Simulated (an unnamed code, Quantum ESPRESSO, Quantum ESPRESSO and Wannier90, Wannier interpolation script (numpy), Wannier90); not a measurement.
# ZrTi: spin Hall conductivity from Wannier functions

Wanted: a Wannier model of ZrTi with spin–orbit coupling and its spin Hall conductivity.

Method: PBE, plane waves, spinors with spin–orbit coupling; Wannier interpolation, in Quantum ESPRESSO and Wannier90.

### Step 1. Set-up

It takes space group P-6m2 (No. 187, hexagonal). The conventional cell has a = 3.109 Å, b = 3.109 Å, c = 4.920 Å, α = 90.00°, β = 90.00°, γ = 120.00°. Zr has 6 Ti at 3.05 Å and 6 Zr at 3.11 Å nearest. Nearest to Ti lie 6 Zr at 3.05 Å and 6 Ti at 3.11 Å. Farther neighbours are not listed.

The cell is taken from the Materials Project. The cell comes from a database of computed structures and need not be a phase that has been made.

### Step 2. SCF on spinors

Without spin–orbit coupling the spin Hall conductivity of a non-magnetic crystal vanishes, so the run uses two-component states. It also sets the energy scale for the windows of the Wannier step.

File scf.in:

```
&control
  calculation = 'scf', prefix = 'w', outdir = './tmp', pseudo_dir = './pseudo'
/
&system
  ibrav = 0, nat = 2, ntyp = 2
  ecutwfc = 71
  occupations = 'smearing', smearing = 'fd', degauss = 0.003675
  nbnd = 55
  noncolin = .true., lspinorb = .true.
/
&electrons
  conv_thr = 1e-09, mixing_beta = 0.4, mixing_mode = 'plain', electron_maxstep = 100
/
CELL_PARAMETERS angstrom
 3.10899419 0.00000000 0.00000000
 -1.55449709 2.69246795 0.00000000
 0.00000000 0.00000000 4.92046700
ATOMIC_SPECIES
 Zr 1.0 Zr.upf
 Ti 1.0 Ti.upf
ATOMIC_POSITIONS crystal
 Zr 0.00000000 0.00000000 0.00000000
 Ti 0.33333333 0.66666667 0.50000000
K_POINTS automatic
 8 8 4 0 0 0
```

Started as:

```bash
> OMP_NUM_THREADS=1 mpirun -n 4 pw.x -nk 4 -in scf.in > scf.out
```

The log of the run:

```text
[excerpt: banner, timings and solver notes left out]
Program PWSCF v.7.5 starts
     bravais-lattice index     =            0
     lattice parameter (alat)  =       5.8751  a.u.
     unit-cell volume          =     277.9543 (a.u.)^3
     number of atoms/cell      =            2
     number of atomic types    =            2
     number of electrons       =        24.00
     number of Kohn-Sham states=           55
     kinetic-energy cutoff     =      71.0000  Ry
     charge density cutoff     =     284.0000  Ry
     scf convergence threshold =      1.0E-09
     mixing beta               =       0.4000
     number of iterations used =            8  plain     mixing
     Exchange-correlation= PBE
                           (   1   4   3   4   0   0   0)
     Non magnetic calculation with spin-orbit
     celldm(1)=   5.875148  celldm(2)=   0.000000  celldm(3)=   0.000000
     celldm(4)=   0.000000  celldm(5)=   0.000000  celldm(6)=   0.000000
     crystal axes: (cart. coord. in units of alat)
               a(1) = (   1.000000   0.000000   0.000000 )
               a(2) = (  -0.500000   0.866025   0.000000 )
               a(3) = (   0.000000   0.000000   1.582656 )
     reciprocal axes: (cart. coord. in units 2 pi/alat)
               b(1) = (  1.000000  0.577350 -0.000000 )
               b(2) = (  0.000000  1.154701  0.000000 )
               b(3) = (  0.000000 -0.000000  0.631849 )
     PseudoPot. # 1 for Zr read from file:
     ./pseudo/Zr.upf
     Pseudo is Norm-conserving + core correction, Zval = 12.0
     Generated using ONCVPSP code by D. R. Hamann
     PseudoPot. # 2 for Ti read from file:
     ./pseudo/Ti.upf
     Pseudo is Norm-conserving + core correction, Zval = 12.0
     Generated using ONCVPSP code by D. R. Hamann
     atomic species   valence    mass     pseudopotential
     Zr               12.00     1.00000     Zr( 1.00)
     Ti               12.00     1.00000     Ti( 1.00)
     12 Sym. Ops. (no inversion) found
   Cartesian axes
     site n.     atom                  positions (alat units)
         1        Zr     tau(   1) = (   0.0000000   0.0000000   0.0000000  )
         2        Ti     tau(   2) = (  -0.0000000   0.5773503   0.7913278  )
     number of k points=    30  Fermi-Dirac smearing, width (Ry)=  0.0037
                       cart. coord. in units 2pi/alat
        k(    1) = (   0.0000000   0.0000000   0.0000000), wk =   0.0039062
        k(    2) = (   0.0000000   0.0000000   0.1579624), wk =   0.0078125
[... cut ...]
   -19.4393 -19.4392 -14.2791 -14.2725 -12.6527 -12.6434 -12.4149 -12.4132
    11.7271  11.7371  11.9412  11.9638  12.1392  12.1534  12.5880  12.5994
    13.6509  13.6806  14.0003  14.0092  15.0997  15.1177  16.7115  16.7273
    17.0803  17.1038  17.3388  17.3527  19.3341  19.3553  20.3334  20.3560
    20.6814  20.6823  24.5420  24.5803  24.7833  24.7857  25.9778  26.0004
    26.6096  26.6370  27.1469  27.1794  27.9232  27.9688  34.2080
          k = 0.2500 0.5774 0.1580 (  2824 PWs)   bands (ev):
   -43.3728 -43.3728 -34.8070 -34.8069 -20.1177 -20.1153 -19.4841 -19.4820
   -19.4410 -19.4401 -14.2738 -14.2711 -12.6463 -12.6440 -12.4115 -12.4103
    11.5920  11.6065  12.1700  12.1847  12.4309  12.4380  12.5137  12.5491
    13.5823  13.6244  13.8160  13.8548  15.1224  15.1313  16.3248  16.3394
    16.7311  16.7382  17.4125  17.4299  19.5996  19.6183  20.4203  20.4507
    21.5542  21.5712  23.1748  23.1934  23.9584  24.0083  25.6555  25.6748
    27.5853  27.6232  28.2204  28.2807  29.5139  29.5322  33.1607
          k = 0.2500 0.5774-0.3159 (  2814 PWs)   bands (ev):
   -43.3727 -43.3727 -34.8069 -34.8069 -20.1198 -20.1159 -19.4862 -19.4843
   -19.4428 -19.4409 -14.2721 -14.2662 -12.6453 -12.6393 -12.4077 -12.4076
    11.5567  11.5652  12.1073  12.1418  12.6547  12.6667  12.9955  13.0144
    13.3628  13.3702  13.5767  13.6132  15.3633  15.4030  15.4122  15.4542
    16.6487  16.6599  17.8608  17.8653  18.9498  18.9563  21.5496  21.5657
    22.0091  22.0128  22.7149  22.7286  23.8246  23.8555  24.2802  24.3102
    28.3271  28.3321  29.3625  29.3643  31.0576  31.0693  32.2714
     the Fermi energy is    13.6156 ev
!    total energy              =    -219.92848539 Ry
     estimated scf accuracy    <          2.7E-10 Ry
     smearing contrib. (-TS)   =      -0.00121380 Ry
     internal energy E=F+TS    =    -219.92727158 Ry
     The total energy is F=E-TS. E is the sum of the following terms:
     one-electron contribution =     -60.91999166 Ry
     hartree contribution      =      39.02241393 Ry
     xc contribution           =     -37.46993093 Ry
     ewald contribution        =    -160.55976292 Ry
     convergence has been achieved in  10 iterations
     XML data file, charge density, pseudopotentials, collected wavefunctions
     Called by init_run:
     Called by electrons:
     Called by c_bands:
     Called by *egterg:
     Called by h_psi:
                                        0.00s GPU  (     294 calls)
     General routines
     Parallel routines
=------------------------------------------------------------------------------=
   JOB DONE.
=------------------------------------------------------------------------------=
=------------------------------------------------------------------------------=
   JOB DONE.
=------------------------------------------------------------------------------=
```

Wall time 36 s (4 MPI ranks of Arm Neoverse V1, shared host); 2.4 min of CPU time.

Numbers from this step:

- Fermi energy: 13.62 eV

The run, held to time reversal, converged; its Fermi energy lies at 13.62 eV on this program's zero.

### Step 3. States along a path

A path that lies mostly off the mesh serves as the test of the interpolation.

File bands.in:

```
&control
  calculation = 'bands', prefix = 'w', outdir = './tmp', pseudo_dir = './pseudo', verbosity = 'low'
/
&system
  ibrav = 0, nat = 2, ntyp = 2
  ecutwfc = 71
  occupations = 'smearing', smearing = 'fd', degauss = 0.003675
  nbnd = 55
  noncolin = .true., lspinorb = .true.
/
&electrons
  conv_thr = 1e-09, mixing_beta = 0.4, mixing_mode = 'plain', electron_maxstep = 100, diago_full_acc = .true.
/
CELL_PARAMETERS angstrom
 3.10899419 0.00000000 0.00000000
 -1.55449709 2.69246795 0.00000000
 0.00000000 0.00000000 4.92046700
ATOMIC_SPECIES
 Zr 1.0 Zr.upf
 Ti 1.0 Ti.upf
ATOMIC_POSITIONS crystal
 Zr 0.00000000 0.00000000 0.00000000
 Ti 0.33333333 0.66666667 0.50000000
K_POINTS crystal_b
6
 0.00000000 0.00000000 0.00000000 10
 0.50000000 0.00000000 0.00000000 10
 0.33333333 0.33333333 0.00000000 10
 0.00000000 0.00000000 0.00000000 10
 0.00000000 0.00000000 0.50000000 10
 0.50000000 0.00000000 0.50000000 10
```

Started as:

```bash
> OMP_NUM_THREADS=1 mpirun -n 4 pw.x -nk 4 -in bands.in > bands.out
```

The log of the run:

```text
[excerpt: banner, timings and solver notes left out]
[banner, memory and clock lines left out]
     bravais-lattice index     =            0
     lattice parameter (alat)  =       5.8751  a.u.
     unit-cell volume          =     277.9543 (a.u.)^3
     number of atoms/cell      =            2
     number of atomic types    =            2
     number of electrons       =        24.00
     number of Kohn-Sham states=           55
     kinetic-energy cutoff     =      71.0000  Ry
     charge density cutoff     =     284.0000  Ry
     Exchange-correlation= PBE
[...]
-43.3766 -43.3766 -34.8209 -34.8209 -20.1168 -20.1168 -19.5114 -19.5114
   -19.3854 -19.3854 -14.2738 -14.2738 -12.6720 -12.6720 -12.2492 -12.2492
    10.7493  10.7493  10.9169  10.9169  12.6554  12.6554  12.8336  12.8336
    14.5801  14.5801  14.9764  14.9764  15.5759  15.5759  16.0535  16.0535
    16.5257  16.5257  17.2065  17.2065  18.3871  18.3871  19.4546  19.4546
    21.9130  21.9130  23.4840  23.4840  26.1196  26.1196  26.3682  26.3682
    27.0976  27.0976  27.5270  27.5270  31.0086  31.0086  31.0796
     XML data file, pseudopotentials, collected wavefunctions
                                        0.00s GPU  (     547 calls)
                                        0.00s GPU  (     547 calls)
```

The job ended after 48 s (4 MPI ranks; 3.2 min of CPU time).

### Step 4. Non-self-consistent run

This interface needs every point of a uniform mesh, without symmetry, and many empty states for the outer window.

File nscf.in:

```
&control
  calculation = 'nscf', prefix = 'w', outdir = './tmp', pseudo_dir = './pseudo', verbosity = 'low'
/
&system
  ibrav = 0, nat = 2, ntyp = 2
  ecutwfc = 71
  occupations = 'smearing', smearing = 'fd', degauss = 0.003675
  nbnd = 90
  noncolin = .true., lspinorb = .true.
  nosym = .true., noinv = .true.
/
&electrons
  conv_thr = 1e-09, mixing_beta = 0.4, mixing_mode = 'plain', electron_maxstep = 100, diago_full_acc = .true.
/
CELL_PARAMETERS angstrom
 3.10899419 0.00000000 0.00000000
 -1.55449709 2.69246795 0.00000000
 0.00000000 0.00000000 4.92046700
ATOMIC_SPECIES
 Zr 1.0 Zr.upf
 Ti 1.0 Ti.upf
ATOMIC_POSITIONS crystal
 Zr 0.00000000 0.00000000 0.00000000
 Ti 0.33333333 0.66666667 0.50000000
K_POINTS crystal
75
 0.0000000000 0.0000000000 0.0000000000 0.01333333
 0.0000000000 0.0000000000 0.3333333333 0.01333333
 0.0000000000 0.0000000000 0.6666666667 0.01333333
 ... (the rest of the uniform mesh)
```

Started as:

```bash
> OMP_NUM_THREADS=1 mpirun -n 4 pw.x -nk 4 -in nscf.in > nscf.out
```

The log of the run:

```text
[excerpt: banner, timings and solver notes left out]
[banner, memory and clock lines left out]
     bravais-lattice index     =            0
     lattice parameter (alat)  =       5.8751  a.u.
     unit-cell volume          =     277.9543 (a.u.)^3
     number of atoms/cell      =            2
     number of atomic types    =            2
     number of electrons       =        24.00
     number of Kohn-Sham states=           90
     kinetic-energy cutoff     =      71.0000  Ry
     charge density cutoff     =     284.0000  Ry
[...]
33.5942  33.6348  34.2991  34.3387  35.6171  35.6674  37.2395  37.2827
    38.6805  38.7533  38.9647  39.0035  40.5238  40.5276  41.0998  41.1106
    42.4770  42.4987  44.0366  44.0443  44.8418  44.8701  45.4117  45.4276
    45.8185  45.8260  47.8453  47.8586  49.2941  49.3309  50.5831  50.5848
    50.9170  50.9828
     the Fermi energy is    13.5078 ev
     (compare with:    13.6156 eV, computed in scf)
     XML data file, pseudopotentials, collected wavefunctions
                                        0.00s GPU  (     690 calls)
                                        0.00s GPU  (     690 calls)
```

Elapsed: 2.2 min, on 4 MPI ranks; 8.6 min of CPU time.

### Step 5. Overlaps, projections and spin matrices

Overlaps between neighbouring points give spreads and the position operator; the spin matrices serve the spin current.

File pw2wan.in:

```
&inputpp
  outdir = './tmp', prefix = 'w', seedname = 'w'
  write_mmn = .true., write_amn = .true., write_spn = .true., spn_formatted = .true.
/
```

Started as:

```bash
> OMP_NUM_THREADS=1 mpirun -n 4 pw2wannier90.x -in pw2wan.in > pw2wannier90.out
```

The log of the run:

```text
[excerpt: banner, timings and solver notes left out]
[banner, memory and clock lines left out]
     Reading nscf_save data
     ./tmp/w.save/
     IMPORTANT: XC functional enforced from input :
     Exchange-correlation= PBE
                           (   1   4   3   4   0   0   0)
     Any further DFT definition will be discarded
     Please, verify this is what you really want
     Reading collected, re-writing distributed wavefunctions
      Spin CASE ( non-collinear )
  Wannier mode is: standalone
  -----------------
  *** Reading nnkp
  -----------------
[...]
0.000000    0.000000    0.000000  1  1  1    1.000000
[... cut ...]
  *** Compute  A projections
  Number of local k points =       75
  AMN calculated
  ---------------
  *** Compute  M
  ---------------
  Number of local k points =       75
  MMN calculated
  ------------------
  *** Compute  Spin
  ------------------
  Number of local k points =       75
  SPIN calculated
  *** Orbital terms are not computed
  *** SHC terms are not computed
  ----------------
  *** Write bands
  ----------------
  *** Plot info is not printed
  *** Parity info is not printed
  ------------
  *** Stop pp
  ------------
     Internal routines:
     Internal routines:
```

Elapsed: 33 s, on 4 MPI ranks.

### Step 6. Wannier90

The subspace is chosen for smoothness across the zone with the frozen states kept; with no localisation steps the functions are the projections of the trial orbitals on that subspace.

File w.win:

```
num_wann = 36
num_bands = 74
exclude_bands = 1-16
dis_win_max = 49.22
dis_froz_max = 16.62
dis_num_iter = 100
dis_conv_tol = 1e-7
dis_mix_ratio = 0.8
num_iter = 0
conv_tol = 1e-6
conv_window = 4
num_print_cycles = 50
guiding_centres = true
spinors = true
spn_formatted = true
write_u_matrices = true
begin projections
f=0.000000,0.000000,0.000000:s;p;d
f=0.333333,0.666667,0.500000:s;p;d
end projections
begin unit_cell_cart
ang
 3.10899419 0.00000000 0.00000000
 -1.55449709 2.69246795 0.00000000
 0.00000000 0.00000000 4.92046700
end unit_cell_cart
begin atoms_frac
Zr 0.00000000 0.00000000 0.00000000
Ti 0.33333333 0.66666667 0.50000000
end atoms_frac
mp_grid = 5 5 3
begin kpoints
 0.0000000000 0.0000000000 0.0000000000
 0.0000000000 0.0000000000 0.3333333333
 0.0000000000 0.0000000000 0.6666666667
 ... (the rest of the uniform mesh)
end kpoints
```

Started as:

```bash
> OMP_NUM_THREADS=1 mpirun -n 4 wannier90.x w > wannier90.out
```

The log of the run:

```text
[excerpt: banners, tables of k-points and intermediate centres left out]
                                    SYSTEM
                                    ------
                              Lattice Vectors (Ang)
                    a_1     3.108994   0.000000   0.000000
                    a_2    -1.554497   2.692468   0.000000
                    a_3     0.000000   0.000000   4.920467
                   Unit Cell Volume:      41.18858  (Ang^3)
                        Reciprocal-Space Vectors (Ang^-1)
                    b_1     2.020970   1.166808  -0.000000
                    b_2     0.000000   2.333616   0.000000
                    b_3     0.000000  -0.000000   1.276949
 *----------------------------------------------------------------------------*
 |   Site       Fractional Coordinate          Cartesian Coordinate (Ang)     |
 +----------------------------------------------------------------------------+
 | zr   1   0.00000   0.00000   0.00000   |    0.00000   0.00000   0.00000    |
 | ti   1   0.33333   0.66667   0.50000   |   -0.00000   1.79498   2.46023    |
 *----------------------------------------------------------------------------*
                                ------------
                                K-POINT GRID
[... cut ...]
  WF centre and spread   18  (  0.000000,  0.000863, -0.000000 )     1.27446743
  WF centre and spread   19  (  0.000007,  1.794974,  2.460234 )     2.03007743
  WF centre and spread   20  (  0.000007,  1.794974,  2.460234 )     2.03007743
  WF centre and spread   21  (  0.000003,  1.794977,  2.460234 )     2.18953083
  WF centre and spread   22  (  0.000003,  1.794977,  2.460234 )     2.18953083
  WF centre and spread   23  ( -0.000016,  1.681916,  2.460234 )     2.13123786
  WF centre and spread   24  ( -0.000016,  1.681916,  2.460234 )     2.13123786
  WF centre and spread   25  ( -0.000006,  1.915302,  2.460234 )     2.13217504
  WF centre and spread   26  ( -0.000006,  1.915302,  2.460233 )     2.13217504
  WF centre and spread   27  (  0.000001,  1.794978,  2.460234 )     0.82558608
  WF centre and spread   28  (  0.000001,  1.794978,  2.460234 )     0.82558608
  WF centre and spread   29  (  0.000006,  1.777244,  2.460234 )     0.81734592
  WF centre and spread   30  (  0.000006,  1.777244,  2.460234 )     0.81734592
  WF centre and spread   31  ( -0.000001,  1.812958,  2.460234 )     0.81734534
  WF centre and spread   32  ( -0.000001,  1.812958,  2.460234 )     0.81734534
  WF centre and spread   33  (  0.000005,  1.790589,  2.460234 )     0.84560177
  WF centre and spread   34  (  0.000005,  1.790589,  2.460234 )     0.84560177
  WF centre and spread   35  (  0.000007,  1.799344,  2.460234 )     0.84560314
  WF centre and spread   36  (  0.000007,  1.799344,  2.460234 )     0.84560314
  Sum of centres and spreads (  0.000012, 32.328066, 44.284203 )    60.04923910
         Spreads (Ang^2)       Omega I      =    35.214174301
        ================       Omega D      =     0.053156542
                               Omega OD     =    24.781908248
    Final Spread (Ang^2)       Omega Total  =    60.049239091
 Writing checkpoint file w.chk... done
 *---------------------------------------------------------------------------*
 |                               PLOTTING                                    |
 *---------------------------------------------------------------------------*
 *===========================================================================*
 *===========================================================================*
 All done: wannier90 exiting
```

Wannier90's subspace iteration was stopped at its cap, which is common practice; the check of the interpolation is the first test of the model.

Read from the output:

```
gauge-invariant spread : 35.21 Å²
diagonal spread        : 0.05316 Å²
off-diagonal spread    : 24.78 Å²
total spread           : 60.05 Å²
```

(Continued in part 2 of 3.)

[Logs and program files are shortened in this print: banners, set-up blocks, solver, clock and traceback lines can be left out without a mark of their own.]

[Logs are printed without paths, hosts, clocks, repeated set-up lines and the standing remarks that a program may print on its own settings, such as how far it seeks lower states.]

[Hosts, paths, dates, database ids (printed as entryN), source tags and the programs' standing remarks are cut or masked in the printed files.]

[Where a cell is said to come from a database of computed structures, the database is the Materials Project.]

[Lattice constants of own cells that a recipe calls measured were typed without a cited source.]
